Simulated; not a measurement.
# From PBEsol to G0W0: WSe2 (layers cut from the bulk crystal)

How far does one-shot GW move the PBEsol gap of WSe2 (layers cut from the bulk crystal)?

Main program and level: unnamed code; PBEsol, then G0W0 on it, plane waves, PAW.

### Step 1. The structure

The cell holds 9 atoms: 6 Se and 3 W. Cell: a = 3.290 Å, b = 3.290 Å, c = 59.800 Å, α = 90.0°, β = 90.0°, γ = 120.0°. It derives from WSe2. Regions: layer 1, 3 atoms (2 Se and 1 W); layer 2, 3 atoms (2 Se and 1 W); layer 3, 3 atoms (2 Se and 1 W). Vacuum lies along c.

The start is a generated structure, not a measured one. At the settings of the band run the largest force is still 0.10 eV/Å. Spin-orbit coupling is left out unless a step names it. The Coulomb interaction is cut off across the vacuum.

The logs state that the PAW files were generated under PBE.

### Step 2. Relaxing the structure

The structure is relaxed first.

This step: DFT, PBEsol-D3(BJ), plane waves, PAW; PAW set soft_1.

input.yaml

```yaml
crystal:
  lattice:
    - [3.29, 0.0, 0.0]
    - [-1.645, 2.8492235785, 0.0]
    - [0.0, 0.0, 59.8]
  atoms:
    - { symbol: Se, position: [0.33333333, 0.66666667, 0.3635764243] }
    - { symbol: W, position: [0.66666667, 0.33333333, 0.3915551863] }
    - { symbol: Se, position: [0.33333333, 0.66666667, 0.4195339483] }
    - { symbol: Se, position: [0.66666667, 0.33333333, 0.472021238] }
    - { symbol: W, position: [0.33333333, 0.66666667, 0.5] }
    - { symbol: Se, position: [0.66666667, 0.33333333, 0.527978762] }
    - { symbol: Se, position: [0.33333333, 0.66666667, 0.5804660517] }
    - { symbol: W, position: [0.66666667, 0.33333333, 0.6084448137] }
    - { symbol: Se, position: [0.33333333, 0.66666667, 0.6364235757] }
  periodic: [true, true, false]
kpoints:
  mp_grid: { grid: [9, 9, 1] }
hamiltonian:
  xc: pbesol
  dispersion: d3bj
  pseudopotentials: { kind: paw, paw: { folder: soft_1 }, xc_functional: pbe }
scf:
  occupations: { method: fermi_dirac, width: 0.02 }
relax:
  f_tol: 0.01
  max_steps: 100
  cell: {}
```

On the command line:

```
$ dft run input.yaml --threads 2 --pin off --max-ram 92160MiB --backend cuda --events-out ev --progress --plain --runs-dir out --devices 1 --max-vram 13GiB
```

Numbers of over 12 decimals in the logs are rounded to 6 here.

The log of the run:

```text
GPUs: using 1 of 1 available (devices: 1).
Engine: dft, x86_64-unknown-linux-gnu
Pseudopotentials: kind: paw
Pseudopotential: Se, paw, valence charge 16, recommended cutoff 420 eV (normal), soft_1/Se.paw
Pseudopotential: W, paw, valence charge 14, recommended cutoff 420 eV (normal), soft_1/W.paw
Functional definition: PBEsol
  exchange = pbesol_x
  correlation = pbesol_c
device memory: the entry about to start is reckoned to put 4.2 GiB on a device that reports 52.4 GiB free (of which the cap on the GPU budget leaves the run 13.0 GiB)
GPU FFT provider: cuFFT
GPU libraries: cuBLAS 13.8.2, cuFFT 12.4.0, cuSOLVER 12.3.4
Crystal: 9 atoms, lattice volume = 560.562 Å³
Basis set: ecut = 420 eV, 11191 PW (Γ), exchange–correlation on 48×48×800 points (8 copies of the dense FFT grid, shifted against one another)
Bands: 83, of which v1, the nominal top of the filled ones, is band 69 counted from 1 (68 counted from 0)
Symmetry: 12 space group operations
Space group: P-6m2 (ITA 187), of the structure as read, at distance tolerance 8.2e-5 Å
k-points: 12 of 81 (time reversal used)
Non-local potential: Se, projectors of the file, l = 0: 2, l = 1: 2, l = 2: 3, l = 3: 1
Non-local potential: W, projectors of the file, l = 0: 3, l = 1: 2, l = 2: 2, l = 3: 1
PAW form: soft (Blöchl's): semilocal exchange-correlation on the pseudo side does not see the compensation charge
PAW frozen core: Se, regenerated for the run's functional, and the local potential with it (the file was generated under x = pbe(κ = 0.804, μ = 0.219515), c = pbe(β = 0.066725))
PAW frozen core: W, regenerated for the run's functional, and the local potential with it (the file was generated under x = pbe(κ = 0.804, μ = 0.219515), c = pbe(β = 0.066725))
PAW one-centre angular grid: Se, 590 points (default); XC on 64 Gauss nodes
PAW one-centre angular grid: W, 590 points (default); XC on 64 Gauss nodes
Initial density: superposition of atomic densities (neutral atoms: chi_scale 0, normalization atom)
Initial wavefunctions: pseudopotential atomic-orbital guess
GPU buffer pool allocated for 230400 grid points (all kernels)
GPU transforms: local potential and band sums: pruned to the plane-wave sphere, on 24×24×400
Functional: x = pbesol(κ = 0.804, μ = 0.123457), c = pbesol(β = 0.046)
iter 1 solved again at ethr=2.39e-3 eV; its pass at ethr=3.10e-3 eV (dr2=3.30e0 eV) is discarded
SCF iter   1: F=—  HF=-63327.773328 eV  |F-HF|=—  |Δ(HF+E_count)|=         —  Δρ=1.94e-2  dr2=3.22e0  ethr=2.39e-3  ⟨swp⟩=2.8  Hψ=6867  notcnv=0
preconditioner: auto → Resta (q_TF=auto, 2.160 Å⁻¹)  ε∞=2.7  [insulator: Δε(μ)=1.212 eV  Ē_g=8.909 eV  σ=0.020 eV  W_gap=1.00  n_scr=40 (ndim 8)  ℏωp=11.5 eV  f_vac=0.667  D(μ)=0.00/eV (n_scr^D=0)  ε∞_Penn≈2.7  vacuum switching on, ρ_ref=5.8e-3 e/Å³]
SCF iter   2: F=—  HF=-63326.958792 eV  |F-HF|=—  |Δ(HF+E_count)|=   8.15e-1  Δρ=1.01e-2  dr2=5.00e-1  ethr=2.33e-3  ⟨swp⟩=3.8  Hψ=2205  notcnv=0  defer=14
SCF iter   3: F=—  HF=-63326.864601 eV  |F-HF|=—  |Δ(HF+E_count)|=   9.42e-2  Δρ=4.67e-3  dr2=4.81e-1  ethr=3.62e-4  ⟨swp⟩=4.0  Hψ=2046  notcnv=0  defer=48
SCF iter   4: F=—  HF=-63326.798438 eV  |F-HF|=—  |Δ(HF+E_count)|=   6.62e-2  Δρ=1.55e-3  dr2=2.14e-2  ethr=3.48e-4  ⟨swp⟩=2.8  Hψ=1329  notcnv=0  defer=71
SCF iter   5: F=—  HF=-63326.801265 eV  |F-HF|=—  |Δ(HF+E_count)|=   2.83e-3  Δρ=7.24e-4  dr2=2.44e-2  ethr=1.55e-5  ⟨swp⟩=3.4  Hψ=1862  notcnv=0  defer=69
SCF iter   6: F=—  HF=-63326.799753 eV  |F-HF|=—  |Δ(HF+E_count)|=   1.51e-3  Δρ=2.87e-4  dr2=5.12e-4  ethr=1.55e-5  ⟨swp⟩=2.2  Hψ=1226  notcnv=0  defer=69
SCF iter   7: F=—  HF=-63326.799755 eV  |F-HF|=—  |Δ(HF+E_count)|=   2.62e-6  Δρ=1.13e-4  dr2=2.26e-4  ethr=3.71e-7  ⟨swp⟩=3.2  Hψ=2104  notcnv=0  defer=69
SCF iter   8: F=—  HF=-63326.799746 eV  |F-HF|=—  |Δ(HF+E_count)|=   8.86e-6  Δρ=7.13e-5  dr2=1.09e-4  ethr=1.64e-7  ⟨swp⟩=3.3  Hψ=1676  notcnv=0  defer=69
SCF iter   9: F=—  HF=-63326.799548 eV  |F-HF|=—  |Δ(HF+E_count)|=   1.98e-4  Δρ=2.08e-5  dr2=6.31e-6  ethr=7.93e-8  ⟨swp⟩=2.8  Hψ=1357  notcnv=0  defer=69
SCF iter  10: F=—  HF=-63326.800222 eV  |F-HF|=—  |Δ(HF+E_count)|=   6.73e-4  Δρ=7.34e-6  dr2=3.84e-7  ethr=4.57e-9  ⟨swp⟩=4.0  Hψ=1790  notcnv=0  defer=69
SCF iter  11: F=-63326.800222 eV  HF=-63326.800222 eV  |F-HF|=1.39e-7  |Δ(HF+E_count)|=   3.12e-7  Δρ=2.95e-6  dr2=5.48e-8  ethr=7.25e-11  ⟨swp⟩=7.2  Hψ=4574  notcnv=0
SCF 1 converged in 11 iterations: F = -63326.800222 eV  dr2 = 5.48e-8
  greatest PAW one-centre occupation: 1.000 electrons in one spin orbital (limit 2), on the Se atom at site 5 (counted from 0), in its partial waves of l = 2
relax step   1: F+E_penalty+E_count = -63326.80022202 eV  Δ(F+E_penalty+E_count) = +0.000e0 eV  max|allowed force component| = 2.256e-1 eV/Å  Δτ_max = 0.0000 Å  P = -9.329 N/m  Ω = 560.562 Å³  fix = [c, alpha, beta]  reactions: c +0.000 N/m  (11 SCF iters, dr2 threshold 1.00e-7 eV, accepted)
[... from here on, the SCF cycles and remarks between the steps are left out ...]
relax step   2: F+E_penalty+E_count = -63326.83431886 eV  Δ(F+E_penalty+E_count) = -3.410e-2 eV  max|allowed force component| = 2.016e-1 eV/Å  Δτ_max = 0.1960 Å  P = +9.309 N/m  Ω = 520.171 Å³  energy of the carried Pulay correction = +3.138e-3 eV  fix = [c, alpha, beta]  reactions: c +0.000 N/m  (9 SCF iters, dr2 threshold 9.00e-7 eV, accepted)
relax step   3: F+E_penalty+E_count = -63326.94763450 eV  Δ(F+E_penalty+E_count) = -1.133e-1 eV  max|allowed force component| = 1.761e-1 eV/Å  Δτ_max = 0.1949 Å  P = -1.265 N/m  Ω = 543.061 Å³  energy of the carried Pulay correction = +1.331e-3 eV  fix = [c, alpha, beta]  reactions: c +0.000 N/m  (9 SCF iters, dr2 threshold 9.00e-7 eV, accepted)
relax step   4: F+E_penalty+E_count = -63326.94768186 eV  Δ(F+E_penalty+E_count) = -4.736e-5 eV  max|allowed force component| = 2.353e-1 eV/Å  Δτ_max = 0.0490 Å  P = +1.210 N/m  Ω = 541.455 Å³  energy of the carried Pulay correction = +1.456e-3 eV  fix = [c, alpha, beta]  (8 SCF iters, dr2 threshold 9.00e-7 eV, rejected (line search))
relax step   5: F+E_penalty+E_count = -63326.95219453 eV  Δ(F+E_penalty+E_count) = -4.560e-3 eV  max|allowed force component| = 1.137e-2 eV/Å  Δτ_max = 0.0236 Å  P = -0.076 N/m  Ω = 541.960 Å³  energy of the carried Pulay correction = +1.417e-3 eV  fix = [c, alpha, beta]  reactions: c +0.000 N/m  (14 SCF iters, accepted)
relax step   6: F+E_penalty+E_count = -63326.95274004 eV  Δ(F+E_penalty+E_count) = -5.455e-4 eV  max|allowed force component| = 1.145e-2 eV/Å  Δτ_max = 0.0368 Å  P = -0.270 N/m  Ω = 541.972 Å³  energy of the carried Pulay correction = +1.416e-3 eV  fix = [c, alpha, beta]  reactions: c +0.000 N/m  (10 SCF iters, dr2 threshold 8.08e-9 eV, accepted)
relax step   7: F+E_penalty+E_count = -63326.95287953 eV  Δ(F+E_penalty+E_count) = -1.395e-4 eV  max|allowed force component| = 1.223e-2 eV/Å  Δτ_max = 0.0131 Å  P = +0.057 N/m  Ω = 541.622 Å³  energy of the carried Pulay correction = +1.443e-3 eV  fix = [c, alpha, beta]  reactions: c +0.000 N/m  (8 SCF iters, dr2 threshold 2.63e-8 eV, accepted)
relax step   8: F+E_penalty+E_count = -63326.95291169 eV  Δ(F+E_penalty+E_count) = -3.215e-5 eV  max|allowed force component| = 6.161e-4 eV/Å  Δτ_max = 0.0040 Å  P = +0.001 N/m  Ω = 541.571 Å³  energy of the carried Pulay correction = +1.447e-3 eV  fix = [c, alpha, beta]  reactions: c +0.000 N/m  (7 SCF iters, dr2 threshold 9.35e-9 eV, accepted)
relax step   9: F+E_penalty+E_count = -63326.95145727 eV  Δ(F+E_penalty+E_count) = +1.454e-3 eV  max|allowed force component| = 8.518e-4 eV/Å  Δτ_max = 0.0000 Å  P = -0.001 N/m  Ω = 541.571 Å³  fix = [c, alpha, beta]  reactions: c +0.000 N/m  stress off target by 1.24e-3 N/m on what of the cell is left free  SCF on the basis re-selected at this cell (its energy is not comparable with the rows above)  (9 SCF iters)
basis re-selected at this cell: Δ(F+E_penalty+E_count) = +1.454e-3 eV, ΔP = -0.002 N/m vs the last step (what re-selecting the basis moved, of the pressure what is left beyond the Pulay correction that the steps carried, after the strain that the cell walked since its last selection, with what the two solves' SCF thresholds leave and, on support functions, any second-order correction that the steps lacked; it is no m [...]
SCF converged after 9 iterations
Free energy (F): -63326.951457 eV
Harris-Foulkes:  -63326.951457 eV  (|F-HF|=2.26e-10)
Internal energy: -63326.951457 eV  (E = F + TS)
E sigma→0 (E₀):  -63326.951457 eV
Fermi energy:    -4.270813 eV
--- Per-component energies (eV) ---
  E_band       = -4979.758857
  E_kinetic    = 1942.076842
  E_local      = -1702652.611641  (includes V_loc(G=0)·N_el)
  E_nonlocal   = -2183.803810
  E_hartree    = 850392.241732
  E_xc         = -1310.788069
  E_vxc        = -1242.913728  (∫ρ·V_xc dr)
  E_paw        = -37870.918130  (= ΣΔE_a)
  E_vpaw       = -1626.987441  (= ΣTr[D̂ρ^β])
  E_aug_tail   = -0.001744  (compensation charges beyond the density's cutoff)
  E_ewald      = 828353.842577
  E_disp       = -3.705498  (pairwise vdW)
  E_core_change = 6.716284  (= ΣΔE_core)
  E_smearing   = -0.000000  (= −TS)
  E_closure    = -0.000000  (closes the sum)
  Σ components = -63326.951457   (vs F -63326.951457, Δ=0.00e0)
--- Forces (eV/Å), atoms counted from 1 ---
  atom   1  Se    -0.00000000     0.00000000    -0.00059499
  atom   2  W      0.00000000    -0.00000000    -0.00011842
  atom   3  Se    -0.00000000     0.00000000     0.00085178
  atom   4  Se     0.00000000    -0.00000000    -0.00032614
  atom   5  W      0.00000000     0.00000000     0.00000000
  atom   6  Se     0.00000000    -0.00000000     0.00032614
  atom   7  Se    -0.00000000     0.00000000    -0.00085178
  atom   8  W      0.00000000    -0.00000000     0.00011842
  atom   9  Se    -0.00000000     0.00000000     0.00059499
  max |Σ_I F_I| component: 1.18e-16 eV/Å
--- 2D stress c σ (N/m, compression-positive) ---
       -0.001238       0.000000       0.000000
        0.000000      -0.001238       0.000000
        0.000000       0.000000       0.000000
  P = ½ c Tr σ = -0.0012 N/m
--- Band table (eV; the first three rows and the last of 12) ---
  k-point 0: bands = [... 65 lower, -6.1823, -5.9144, -5.0314, -4.7644, -2.0438, -2.0438, -2.0353, -2.0353, ... 10 higher]
  k-point 1: bands = [... 65 lower, -6.0550, -5.8734, -5.2267, -5.1099, -2.5311, -2.4611, -2.3599, -2.3324, ... 10 higher]
  k-point 2: bands = [... 65 lower, -6.3619, -6.0827, -5.9582, -5.9459, -3.3583, -3.0788, -2.7164, -2.6773, ... 10 higher]
  k-point 11: bands = [... 65 lower, -7.4028, -5.3001, -5.1503, -5.0001, -3.2832, -3.2673, -3.2668, -3.0296, ... 10 higher]
  ° read free of the cell's end (the report's vacuum.weakly_bound_levels)
--- Relaxed structure (8 steps of the walk, 7 accepted, 1 SCFs on fresh bases) ---
  F+E_penalty+E_count = -63326.95145727 eV   max|allowed force component| = 8.518e-4 eV/Å   (the final SCF, on the basis selected at the relaxed cell)
  cell:  # Å, volume = 541.5708 Å³
    - [3.233789, 0.0, 0.0]
    - [-1.616895, 2.800544, 0.0]
    - [0.0, 0.0, 59.8]
  atoms:
    - { symbol: Se, position: [0.333333, 0.666667, 0.368030] }
    - { symbol: W, position: [0.666667, 0.333333, 0.396147] }
    - { symbol: Se, position: [0.333333, 0.666667, 0.424276] }
    - { symbol: Se, position: [0.666667, 0.333333, 0.471906] }
    - { symbol: W, position: [0.333333, 0.666667, 0.500000] }
    - { symbol: Se, position: [0.666667, 0.333333, 0.528094] }
    - { symbol: Se, position: [0.333333, 0.666667, 0.575724] }
    - { symbol: W, position: [0.666667, 0.333333, 0.603853] }
    - { symbol: Se, position: [0.333333, 0.666667, 0.631970] }
```

It took 56 s on 1 × NVIDIA H100 80GB HBM3 (shared by 6 runs) with 2 threads of AMD EPYC 7R13 (Zen 3), shared host; peak memory 1.1 GiB.

Step by step:

```csv
step,energy less that of the first step (eV),largest force component (eV/Å),volume (Å³)
1,0.0000,0.2256,560.56
2,-0.0341,0.2016,520.17
3,-0.1474,0.1761,543.06
4,-0.1475,0.2353,541.45
5,-0.1520,0.0114,541.96
6,-0.1525,0.0115,541.97
7,-0.1527,0.0122,541.62
8,-0.1527,0.0006,541.57
9*,-0.1512,0.0009,541.57
```

Relaxation steps marked * repeat the geometry before them on a plane-wave basis chosen anew for their cell, so energy and pressure can jump there. Relaxation step 4 was tried and not accepted.

Forces are held to the 12 operations that the run works with; a distortion that breaks them can't arise in this run.

```csv
cell as run,before,after,change
a (Å),3.290,3.234,-1.7 %
b (Å),3.290,3.234,-1.7 %
```

The atoms that moved most (Å, along periodic axes as changes of fractional coordinates times the final cell, across vacuum about the mean position):

```csv
atom,dx,dy,dz,length
Se7,0.000,0.000,-0.284,0.284
Se3,0.000,0.000,0.284,0.284
W2,0.000,0.000,0.275,0.275
W8,0.000,0.000,-0.275,0.275
Se9,0.000,0.000,-0.266,0.266
Se1,0.000,0.000,0.266,0.266
Se4,0.000,0.000,-0.007,0.007
Se6,0.000,0.000,0.007,0.007
```

The program's warnings for this run: band table not solved further.

(Part 1 of 3 ends here.)

[Paths, hosts, dates, memory and timing lines, banners, echoed tables and standing remarks are left out of the program output.]

[Logs are printed without paths, hosts, clocks, repeated set-up lines and the standing remarks that a program may print on its own settings, such as how far it seeks lower states.]

[Runs of the session that timed out or met a known fault of the program may be left out.]

[Cells called generated may have been cut or substituted from an entry of the Crystallography Open Database or the Materials Project.]

[Hosts, paths, dates, database ids (printed as entryN), source tags and the programs' standing remarks are cut or masked in the printed files.]
